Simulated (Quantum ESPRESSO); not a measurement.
# MnCO3: which magnetic order is lowest, part 3 of 3

Aim: find out which collinear order of MnCO3 costs least.

Quantum ESPRESSO 7.5; PBE with U = 4 eV on Mn d (ortho-atomic projectors); plane waves with GBRV 1.5 PBE potentials, no spin-orbit coupling.

So far, absolute magnetization (μB): step 2 (start 1: ferro ++) 10.0; step 3 (start 2: antiferro +−) 9.73.

### Step 5. An input with a fault

One input was spoiled on purpose, to see how the program answers.

pw.in reads:

```
&CONTROL
  calculation = 'scf'
  prefix = 'pwscf'
  outdir = './tmp'
  pseudo_dir = './pseudo'
  disk_io = 'nowf'
/
&SYSTEM
  ibrav = 0
  nat = 10
  ntyp = 3
  ecutwfc = 40
  ecutrho = 280
  nbnd = 55
  occupations = 'smearing'
  smearing = 'fd'
  degauss = 0.00367493
  starting_magnetization(1) = 0.3
  starting_magnetization(2) = 0
  starting_magnetization(3) = 0
/
&ELECTRONS
  conv_thr = 2d-08
  electron_maxstep = 75
  mixing_beta = 0.3
/
ATOMIC_SPECIES
Mn     54.9380 mn_pbe_v1.5.uspp.F.UPF
C      12.0110 c_pbe_v1.2.uspp.F.UPF
O      15.9990 o_pbe_v1.2.uspp.F.UPF
CELL_PARAMETERS angstrom
   2.3888978080    1.3792307925    5.1691778627
  -2.3888978080    1.3792307925    5.1691778627
   0.0000000000   -2.7584615850    5.1691778627
ATOMIC_POSITIONS crystal
Mn      0.9898762800    0.9898762800    0.9898762800
Mn      0.4898762800    0.4898762800    0.4898762800
C       0.7403212100    0.7403212100    0.7403212100
C       0.2403212100    0.2403212100    0.2403212100
O       0.2410439500    0.5101445800    0.9694996900
O       0.9694996900    0.2410439500    0.5101445800
O       0.5101445800    0.9694996900    0.2410439500
O       0.4694996900    0.0101445800    0.7410439500
O       0.0101445800    0.7410439500    0.4694996900
O       0.7410439500    0.4694996900    0.0101445800
K_POINTS automatic
6 6 6 0 0 0
HUBBARD {ortho-atomic}
U Mn-3d 4.0000
```

The run is started by

```bash
$ OMP_NUM_THREADS=1 mpirun -n 4 pw.x -nk 4 -in pw.in > pw.out
```

The log of the run:

```text
[banner, memory and clock lines left out]
Program PWSCF v.7.5 starts

     Message from routine setup:
     using ibrav=0 with symmetry is DISCOURAGED, use correct ibrav instead

     bravais-lattice index     =            0
     lattice parameter (alat)  =      11.0722  a.u.
     unit-cell volume          =     689.6105 (a.u.)^3
     number of atoms/cell      =           10
     number of atomic types    =            3
     number of electrons       =        74.00
     number of Kohn-Sham states=           55
     kinetic-energy cutoff     =      40.0000  Ry
     charge density cutoff     =     280.0000  Ry
     scf convergence threshold =      2.0E-08
     mixing beta               =       0.3000
     number of iterations used =            8  plain     mixing
     Exchange-correlation= SLA  PW   PBE  PBE
                           (   1   4   3   4   0   0   0)
     Hubbard projectors: ortho-atomic
     Hubbard parameters of DFT+U (Dudarev formulation) in eV:
     U(Mn-3d) =  4.0000

     Internal variables: lda_plus_u =T, lda_plus_u_kind = 0

     Internal variables: orbital_resolved =F, hub_pot_fix =F, apply_U = F

     [... lines left out ...]
     PseudoPot. # 1 for Mn read from file:
     mn_pbe_v1.5.uspp.F.UPF
     Pseudo is Ultrasoft + core correction, Zval = 15.0

     PseudoPot. # 2 for C  read from file:
     c_pbe_v1.2.uspp.F.UPF
     Pseudo is Ultrasoft + core correction, Zval =  4.0

     PseudoPot. # 3 for O  read from file:
     o_pbe_v1.2.uspp.F.UPF
     Pseudo is Ultrasoft + core correction, Zval =  6.0

     atomic species   valence    mass     pseudopotential
     Mn               15.00    54.93800     Mn( 1.00)
     C                 4.00    12.01100     C ( 1.00)
     O                 6.00    15.99900     O ( 1.00)

      6 Sym. Ops. (no inversion) found ( 3 have fractional translation)

   Cartesian axes

     site n.     atom                  positions (alat units)
         1        Mn     tau(   1) = (  -0.0000000  -0.0000000   2.6199309  )
         2        Mn     tau(   2) = (   0.0000000   0.0000000   1.2965681  )
         3        C      tau(   3) = (   0.0000000   0.0000000   1.9594271  )
         4        C      tau(   4) = (  -0.0000000   0.0000000   0.6360643  )
         5        O      tau(   5) = (  -0.1097182  -0.2796085   1.5180632  )
         6        O      tau(   6) = (   0.2970072   0.0447856   1.5180632  )
         7        O      tau(   7) = (  -0.1872890   0.2348230   1.5180632  )
         8        O      tau(   8) = (   0.1872890  -0.2359734   1.0769423  )
         9        O      tau(   9) = (  -0.2980035  -0.0442103   1.0769423  )
        10        O      tau(  10) = (   0.1107145   0.2801838   1.0769423  )

     number of k points=    32  Fermi-Dirac smearing, width (Ry)=  0.0037

     Dense  grid:    54509 G-vectors     FFT dimensions: (  60,  60,  60)

     Smooth grid:    23535 G-vectors     FFT dimensions: (  48,  48,  48)

     Check: negative core charge=   -0.000031

     Initial potential from superposition of free atoms

     starting charge      72.9997, renormalised to      74.0000

     STARTING HUBBARD OCCUPATIONS:

     =================== HUBBARD OCCUPATIONS ===================
     ------------------------ ATOM    1 ------------------------
     Tr[ns(  1)] =   5.00000
     [... lines left out ...]
     ------------------------ ATOM    2 ------------------------
     Tr[ns(  2)] =   5.00000
     [... lines left out ...]
     Number of occupied Hubbard levels =   10.0000

     Atomic wfc used for Hubbard projectors are orthogonalized

     Starting wfcs are   58 randomized atomic wfcs

     Self-consistent Calculation

     iteration #  1     ecut=    40.00 Ry     beta= 0.30
     Davidson diagonalization with overlap
     ethr =  1.00E-02,  avg # of iterations =  5.0

     =================== HUBBARD OCCUPATIONS ===================
     ------------------------ ATOM    1 ------------------------
     Tr[ns(  1)] =   5.16817
     [... lines left out ...]
     ------------------------ ATOM    2 ------------------------
     Tr[ns(  2)] =   5.16817
     [... lines left out ...]
     Number of occupied Hubbard levels =   10.3363

     total energy              =    -638.28223748 Ry
     estimated scf accuracy    <       1.42534379 Ry

     [... further iterations left out ...]

     iteration # 16     ecut=    40.00 Ry     beta= 0.30
     Davidson diagonalization with overlap
     ethr =  1.15E-10,  avg # of iterations =  2.0

     End of self-consistent calculation

     =================== HUBBARD OCCUPATIONS ===================
     ------------------------ ATOM    1 ------------------------
     Tr[ns(  1)] =   5.49122
     [... lines left out ...]
     ------------------------ ATOM    2 ------------------------
     Tr[ns(  2)] =   5.49122
     [... lines left out ...]
     Number of occupied Hubbard levels =   10.9824
     [... lines left out ...]
     the Fermi energy is     8.0482 ev

!    total energy              =    -638.65625511 Ry
     estimated scf accuracy    <          4.7E-09 Ry
     smearing contrib. (-TS)   =      -0.00737288 Ry
     internal energy E=F+TS    =    -638.64888223 Ry

     The total energy is F=E-TS. E is the sum of the following terms:
     one-electron contribution =    -325.49956218 Ry
     hartree contribution      =     197.72564679 Ry
     xc contribution           =    -103.94838389 Ry
     ewald contribution        =    -407.20049276 Ry
     Hubbard energy            =       0.27390981 Ry

     convergence has been achieved in  16 iterations
```

It took 33 s on 4 MPI ranks of AMD EPYC 9R14 (Zen 4), shared host; peak memory 0.71 GiB.

Convergence was reached, yet the input spoils the result.

The fault in the input: starting_magnetization without nspin.

### Step 6. Energies of the orders

An order is kept where moments of 0.15 μB or more survive with the typed signs; meshes match where a doubled cell samples the same k points as the first cell.

Orders:

```
               start        final state  typed order kept  energy over the lowest (meV a seeded atom)  largest site moment (μB)  net moment (μB a cell of the first run)  mesh matched  CPU time (s)
            ferro ++      ferromagnetic               yes                                       13.29                     4.284                                       10           yes         182.2
        antiferro +-  antiferromagnetic               yes                                           0                     4.276                                        0           yes         203.3
no spin polarisation       non-magnetic                 -                                        4316                         0                                        0           yes         110.1
```

### Step 7. Occupations of the corrected shells in the lowest state

Occupations of the Hubbard shells:

| block | type | shell | spin | electrons | occupation numbers |
| --- | --- | --- | --- | --- | --- |
| 1 | Mn1 | 3d | up | 4.976 | 0.991 0.991 0.998 0.998 0.998 |
| 1 | Mn1 | 3d | down | 0.2137 | 0.015 0.015 0.021 0.081 0.081 |
| 2 | Mn2 | 3d | up | 0.2137 | 0.015 0.015 0.021 0.081 0.081 |
| 2 | Mn2 | 3d | down | 4.976 | 0.991 0.991 0.998 0.998 0.998 |

### Step 8. Results

| Item | Value |
| --- | --- |
| lowest state found | antiferromagnetic (from antiferro +-) |
| largest site moment | 4.28 μB |
| next state with moments | ferromagnetic, 13.3 meV a seeded atom higher |
| state without moments (under the same U) | 4316 meV a seeded atom higher |

In words: Under a U the spinless run pays the Hubbard penalty of a partly filled shell, so its energy overstates what forming the moments gains. This is the lowest of 3 collinear or spinless starts, no proof of the ground state.

[Logs and program files are shortened in this print: banners, set-up blocks, solver, clock and traceback lines can be left out without a mark of their own.]

[Logs are printed without paths, hosts, clocks, repeated set-up lines and the standing remarks that a program may print on its own settings, such as how far it seeks lower states.]

[Hosts, paths, dates, database ids (printed as entryN), source tags and the programs' standing remarks are cut or masked in the printed files.]

[Where a cell is said to come from a database of computed structures, the database is the Materials Project.]
